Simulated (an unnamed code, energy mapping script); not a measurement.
## MnSb: energy mapping under r²SCAN

Aim: the exchange couplings of MnSb from the energies of a few collinear orders, and the ordering temperature that they give.

Method: r²SCAN; plane waves, collinear spin, no spin–orbit coupling, in the unnamed code.

This is a report of a sequence of runs, with most program output left out.

The database entry behind the starting cell differs from later determinations by our own check (a about 0.5 % long), so it need not match the best structure at ambient conditions.

In doubt: warnings of the run leave room for a lower electronic state (steps 3, 5, 6, 7, 9), so energies may not be the lowest and differences between runs may mislead.

## 1. Set-up

The structure is hexagonal, space group P6_3/mmc (No. 194). Conventional cell: a = 4.150 Å, b = 4.150 Å, c = 5.780 Å, α = 90.00°, β = 90.00°, γ = 120.00°. Nearest to Mn lie 6 Sb at 2.80 Å and 2 Mn at 2.89 Å. Nearest to Sb lie 6 Mn at 2.80 Å. Farther neighbours are not listed.

Structure file:

```cif
data_structure
_symmetry_space_group_name_H-M 'P 1'
_symmetry_Int_Tables_number 1
_cell_length_a 4.1500
_cell_length_b 4.1500
_cell_length_c 5.7800
_cell_angle_alpha 90.000
_cell_angle_beta 90.000
_cell_angle_gamma 120.000
_cell_volume 86.21
loop_
_atom_site_label
_atom_site_type_symbol
_atom_site_fract_x
_atom_site_fract_y
_atom_site_fract_z
_atom_site_occupancy
Mn1 Mn 0.00000 0.00000 0.00000 1
Mn2 Mn 0.00000 0.00000 0.50000 1
Sb3 Sb 0.33333 0.66667 0.25000 1
Sb4 Sb 0.66667 0.33333 0.75000 1
```

The meta-GGA has less self-interaction than a GGA and tends to give larger moments than a GGA does.

## 2. Run 1 (parallel; cell A, 4 atoms)

Each cell gets its own parallel run on the same mesh, so that most of the mesh error cancels in the differences.

input.yaml

```yaml
crystal:
  lattice:
    - [4.15, 0.0, 0.0]
    - [-2.075, 3.594005426, 0.0]
    - [0.0, 0.0, 5.78]
  atoms:
    - { symbol: Mn, position: [0.0, 0.0, 0.0], spin: 3.5 }
    - { symbol: Mn, position: [0.0, 0.0, 0.5], spin: 3.5 }
    - { symbol: Sb, position: [0.333333333, 0.666666667, 0.25] }
    - { symbol: Sb, position: [0.666666667, 0.333333333, 0.75] }
magnetization:
  spin_polarized: true
kpoints:
  mp_grid: { grid: [11, 11, 7] }
hamiltonian:
  xc: r2scan
scf:
  occupations: { method: fermi_dirac, width: 0.1 }
output:
  eigenvalues: true
```

Command:

```
$ dft run input.yaml --threads 4 --pin off --max-ram 8192MiB --backend cpu --events-out ev --progress --plain --runs-dir out
```

Run time: 28 s. Hardware: 4 threads of Arm Neoverse V2, shared host; peak memory 0.87 GiB.

Spin moment in the sphere by atom:

| atom | spin moment in the sphere (μB) |
| --- | --- |
| Mn1 | 3.87 |
| Mn2 | 3.87 |
| Sb3 | -0.17 |
| Sb4 | -0.17 |

The run ends ferromagnetic.

## 3. Run 2 (compensated +−; cell A, 4 atoms)

This order reverses 2 of the 2 neighbours at 2.89 Å, 0 of the 6 neighbours at 4.15 Å and 12 of the 12 neighbours at 5.06 Å, counted for an average magnetic atom.

input.yaml: that of step 2 with these lines changed.

```diff
@@ -7,3 +7,3 @@
     - { symbol: Mn, position: [0.0, 0.0, 0.0], spin: 3.5 }
-    - { symbol: Mn, position: [0.0, 0.0, 0.5], spin: 3.5 }
+    - { symbol: Mn, position: [0.0, 0.0, 0.5], spin: -3.5 }
     - { symbol: Sb, position: [0.333333333, 0.666666667, 0.25] }
```

The job ended after 35 s (4 threads; peak memory 1 GiB; 2.3 min of CPU time).

Spin moment in the sphere by atom:

| atom | spin moment in the sphere (μB) |
| --- | --- |
| Mn1 | 3.84 |
| Mn2 | -3.84 |
| Sb3 | 0.00 |
| Sb4 | 0.00 |

The run ends antiferromagnetic, 162.94 meV a magnetic atom above the parallel order of its cell (energies taken at zero occupation width, not the printed F).

## 4. Parallel start in cell B (8 atoms)

A new cell needs its own zero of energy.

input.yaml

```yaml
crystal:
  lattice:
    - [-4.15, 0.0, 0.0]
    - [0.0, 0.0, -5.78]
    - [0.0, -7.188010852, 0.0]
  atoms:
    - { symbol: Mn, position: [0.5, 0.0, 0.5], spin: 3.5 }
    - { symbol: Mn, position: [0.0, 0.0, 0.0], spin: 3.5 }
    - { symbol: Mn, position: [0.5, 0.5, 0.5], spin: 3.5 }
    - { symbol: Mn, position: [0.0, 0.5, 0.0], spin: 3.5 }
    - { symbol: Sb, position: [0.500000001, 0.75, 0.166666666] }
    - { symbol: Sb, position: [0.0, 0.75, 0.666666666] }
    - { symbol: Sb, position: [0.0, 0.25, 0.333333334] }
    - { symbol: Sb, position: [0.499999999, 0.25, 0.833333334] }
magnetization:
  spin_polarized: true
kpoints:
  mp_grid: { grid: [9, 7, 6] }
hamiltonian:
  xc: r2scan
scf:
  occupations: { method: fermi_dirac, width: 0.1 }
output:
  eigenvalues: true
```

Wall time 2.1 min (4 threads); peak memory 2.3 GiB.

The run ends ferromagnetic. For each magnetic atom its energy differs from the parallel run of the first cell by -0.38 meV, an error that one common reference would have brought in.

## 5. Order 4: compensated +−+−, cell B of 8 atoms

This order reverses 0 of the 2 neighbours at 2.89 Å, 4 of the 6 neighbours at 4.15 Å and 8 of the 12 neighbours at 5.06 Å, counted for an average magnetic atom.

input.yaml, the sections that differ from step 4:

```yaml
crystal:
  lattice:
    - [-4.15, 0.0, 0.0]
    - [0.0, 0.0, -5.78]
    - [0.0, -7.188010852, 0.0]
  atoms:
    - { symbol: Mn, position: [0.5, 0.0, 0.5], spin: 3.5 }
    - { symbol: Mn, position: [0.0, 0.0, 0.0], spin: -3.5 }
    - { symbol: Mn, position: [0.5, 0.5, 0.5], spin: 3.5 }
    - { symbol: Mn, position: [0.0, 0.5, 0.0], spin: -3.5 }
    - { symbol: Sb, position: [0.500000001, 0.75, 0.166666666] }
    - { symbol: Sb, position: [0.0, 0.75, 0.666666666] }
    - { symbol: Sb, position: [0.0, 0.25, 0.333333334] }
    - { symbol: Sb, position: [0.499999999, 0.25, 0.833333334] }
# magnetization, kpoints, hamiltonian, scf, output: as in step 4
```

Run time: 77 s. Hardware: 4 threads; peak memory 2.2 GiB.

The run ends antiferromagnetic, 167.67 meV a magnetic atom above the parallel order of its cell (energies taken at zero occupation width, not the printed F).

## 6. Run 5 (compensated +−−+; cell B, 8 atoms)

This order reverses 2 of the 2 neighbours at 2.89 Å, 4 of the 6 neighbours at 4.15 Å and 4 of the 12 neighbours at 5.06 Å, counted for an average magnetic atom.

input.yaml: that of step 5 with these lines changed.

```diff
@@ -8,4 +8,4 @@
     - { symbol: Mn, position: [0.0, 0.0, 0.0], spin: -3.5 }
-    - { symbol: Mn, position: [0.5, 0.5, 0.5], spin: 3.5 }
-    - { symbol: Mn, position: [0.0, 0.5, 0.0], spin: -3.5 }
+    - { symbol: Mn, position: [0.5, 0.5, 0.5], spin: -3.5 }
+    - { symbol: Mn, position: [0.0, 0.5, 0.0], spin: 3.5 }
     - { symbol: Sb, position: [0.500000001, 0.75, 0.166666666] }
```

It took 76 s on 4 threads; peak memory 2.2 GiB.

The run ends antiferromagnetic, 87.72 meV a magnetic atom above the parallel order of its cell (energies taken at zero occupation width, not the printed F).

## 7. Run 6 (uncompensated +++−; cell B, 8 atoms)

This order reverses 1 of the 2 neighbours at 2.89 Å, 2 of the 6 neighbours at 4.15 Å and 6 of the 12 neighbours at 5.06 Å, counted for an average magnetic atom.

input.yaml, the sections that differ from step 6:

```yaml
crystal:
  lattice:
    - [-4.15, 0.0, 0.0]
    - [0.0, 0.0, -5.78]
    - [0.0, -7.188010852, 0.0]
  atoms:
    - { symbol: Mn, position: [0.5, 0.0, 0.5], spin: 3.5 }
    - { symbol: Mn, position: [0.0, 0.0, 0.0], spin: 3.5 }
    - { symbol: Mn, position: [0.5, 0.5, 0.5], spin: 3.5 }
    - { symbol: Mn, position: [0.0, 0.5, 0.0], spin: -3.5 }
    - { symbol: Sb, position: [0.500000001, 0.75, 0.166666666] }
    - { symbol: Sb, position: [0.0, 0.75, 0.666666666] }
    - { symbol: Sb, position: [0.0, 0.25, 0.333333334] }
    - { symbol: Sb, position: [0.499999999, 0.25, 0.833333334] }
# magnetization, kpoints, hamiltonian, scf, output: as in step 6
```

It took 2.9 min on 4 threads; peak memory 2.9 GiB.

The run ends ferrimagnetic, 111.05 meV a magnetic atom above the parallel order of its cell (energies taken at zero occupation width, not the printed F).

## 8. Order 7: parallel, cell C of 8 atoms

The parallel order again, as the reference for this cell.

This run holds the same structure in another cell (b 5.780 → 4.150 Å, c 7.188 → 11.560 Å, γ 90.0 → 120.0°).

input.yaml

```yaml
crystal:
  lattice:
    - [4.15, 0.0, 0.0]
    - [-2.075, 3.594005426, 0.0]
    - [0.0, 0.0, 11.56]
  atoms:
    - { symbol: Mn, position: [0.0, 0.0, 0.0], spin: 3.5 }
    - { symbol: Mn, position: [0.0, 0.0, 0.5], spin: 3.5 }
    - { symbol: Mn, position: [0.0, 0.0, 0.25], spin: 3.5 }
    - { symbol: Mn, position: [0.0, 0.0, 0.75], spin: 3.5 }
    - { symbol: Sb, position: [0.333333333, 0.666666667, 0.125] }
    - { symbol: Sb, position: [0.333333333, 0.666666667, 0.625] }
    - { symbol: Sb, position: [0.666666667, 0.333333333, 0.375] }
    - { symbol: Sb, position: [0.666666667, 0.333333333, 0.875] }
magnetization:
  spin_polarized: true
kpoints:
  mp_grid: { grid: [11, 11, 4] }
hamiltonian:
  xc: r2scan
scf:
  occupations: { method: fermi_dirac, width: 0.1 }
output:
  eigenvalues: true
```

Wall time 77 s (4 threads); peak memory 1.8 GiB; 5 min of CPU time.

The run ends ferromagnetic. For each magnetic atom its energy differs from the parallel run of the first cell by -0.30 meV, an error that one common reference would have brought in.

## 9. Order 8: compensated +−+−, cell C of 8 atoms

This order reverses 1 of the 2 neighbours at 2.89 Å, 0 of the 6 neighbours at 4.15 Å and 6 of the 12 neighbours at 5.06 Å, counted for an average magnetic atom.

input.yaml, the sections that differ from step 8:

```yaml
crystal:
  lattice:
    - [4.15, 0.0, 0.0]
    - [-2.075, 3.594005426, 0.0]
    - [0.0, 0.0, 11.56]
  atoms:
    - { symbol: Mn, position: [0.0, 0.0, 0.0], spin: 3.5 }
    - { symbol: Mn, position: [0.0, 0.0, 0.5], spin: -3.5 }
    - { symbol: Mn, position: [0.0, 0.0, 0.25], spin: 3.5 }
    - { symbol: Mn, position: [0.0, 0.0, 0.75], spin: -3.5 }
    - { symbol: Sb, position: [0.333333333, 0.666666667, 0.125] }
    - { symbol: Sb, position: [0.333333333, 0.666666667, 0.625] }
    - { symbol: Sb, position: [0.666666667, 0.333333333, 0.375] }
    - { symbol: Sb, position: [0.666666667, 0.333333333, 0.875] }
# magnetization, kpoints, hamiltonian, scf, output: as in step 8
```

The job ended after 77 s (4 threads; peak memory 1.6 GiB; 5 min of CPU time).

The run ends antiferromagnetic, 81.23 meV a magnetic atom above the parallel order of its cell (energies taken at zero occupation width, not the printed F).

## 10. The fit

Each energy difference is a sum of couplings weighted by the pairs that the order reverses. A few near shells are fitted to the differences by least squares. Energies are those extrapolated to zero occupation width, not the free energies F.

Energies from the parallel order of the same cell:

| order | atoms | energy (meV a magnetic atom) | moments (μB) | moments kept as typed | opposed neighbours at 2.89, 4.15, 5.06 Å |
| --- | --- | --- | --- | --- | --- |
| parallel in cell A | 4 | 0.00 | 3.87 | yes | 0, 0, 0 |
| compensated +− in cell A | 4 | 162.94 | 3.84 | yes | 2, 0, 12 |
| parallel in cell B | 8 | 0.00 | 3.87 | yes | 0, 0, 0 |
| compensated +−+− in cell B | 8 | 167.67 | 3.76 | yes | 0, 4, 8 |
| compensated +−−+ in cell B | 8 | 87.72 | 3.85 | yes | 2, 4, 4 |
| uncompensated +++− in cell B | 8 | 111.05 | 3.77 to 3.89 | yes | 1, 2, 6 |
| parallel in cell C | 8 | 0.00 | 3.87 | yes | 0, 0, 0 |
| compensated +−+− in cell C | 8 | 81.23 | 3.86 | yes | 1, 0, 6 |

Couplings from the energies, with E = −Σ J e·e over ordered pairs:

| pair | distance (Å) | neighbours | J (meV) |
| --- | --- | --- | --- |
| Mn–Mn | 2.89 | 2 | -4.72 |
| Mn–Mn | 4.15 | 6 | 5.86 |
| Mn–Mn | 5.06 | 12 | 7.63 |
| Mn–Mn | 5.78 | 2 | -0.230 |

These orders cannot tell some unfitted shells from fitted ones: the value at 4.15 Å holds J(4.15) + 2 J(7.12) + J(7.19), the value at 5.06 Å holds J(5.06) + J(7.75) and the value at 5.78 Å holds J(5.78) + 6 J(7.12); other unfitted shells add to the values wholly or in part. No temperature is drawn.

## 11. Beside the first set of runs

The first set of orders, under PBE, took 28 min of CPU time summed over its finished orders (seed run apart), these 43 min.

| quantity | this set | first set |
| --- | --- | --- |
| J at 2.89 Å, meV | -4.72 | 7.78 |
| J at 4.15 Å, meV | 5.86 | 4.74 |
| J at 5.06 Å, meV | 7.63 | 3.38 |
| J at 5.78 Å, meV | -0.230 | -1.85 |

The coupling that led in the first set goes from 7.78 to -4.72 meV.

## 12. Results

| Item | Value |
| --- | --- |
| lowest order tried | parallel |
| largest fitted value (a combination of shells), Mn–Mn at 5.06 Å | 7.63 meV |

In words: Of the orders tried, MnSb prefers parallel moments under r²SCAN. The coupling at 5.06 Å is 2.3 times that of the first set, at 1.6 times the CPU time. The largest fitted value is 7.6 meV, at 5.06 Å. It is a combination of shells that these orders cannot split, so neither its size nor its sign can be laid on that pair alone. The 5 differences hold only 4 independent equations for a pair model, so the fit of 4 couplings has none to spare and its small miss tests the pair form alone. In the fitted orders moments change by up to 2.9 % against the parallel run of the same cell, so their size stays put. Every order is gapless on its mesh at this level. In a metal exchange reaches farther, and a short model of fixed moments is less apt. With a near shell that the orders cannot separate, no temperature is given.

[Logs and program files are shortened in this print: banners, set-up blocks, solver, clock and traceback lines can be left out without a mark of their own.]

[Logs are printed without paths, hosts, clocks, repeated set-up lines and the standing remarks that a program may print on its own settings, such as how far it seeks lower states.]

[Hosts, paths, dates, database ids (printed as entryN), source tags and the programs' standing remarks are cut or masked in the printed files.]

[Where a cell is said to come from a database of computed structures, the database is the Materials Project.]
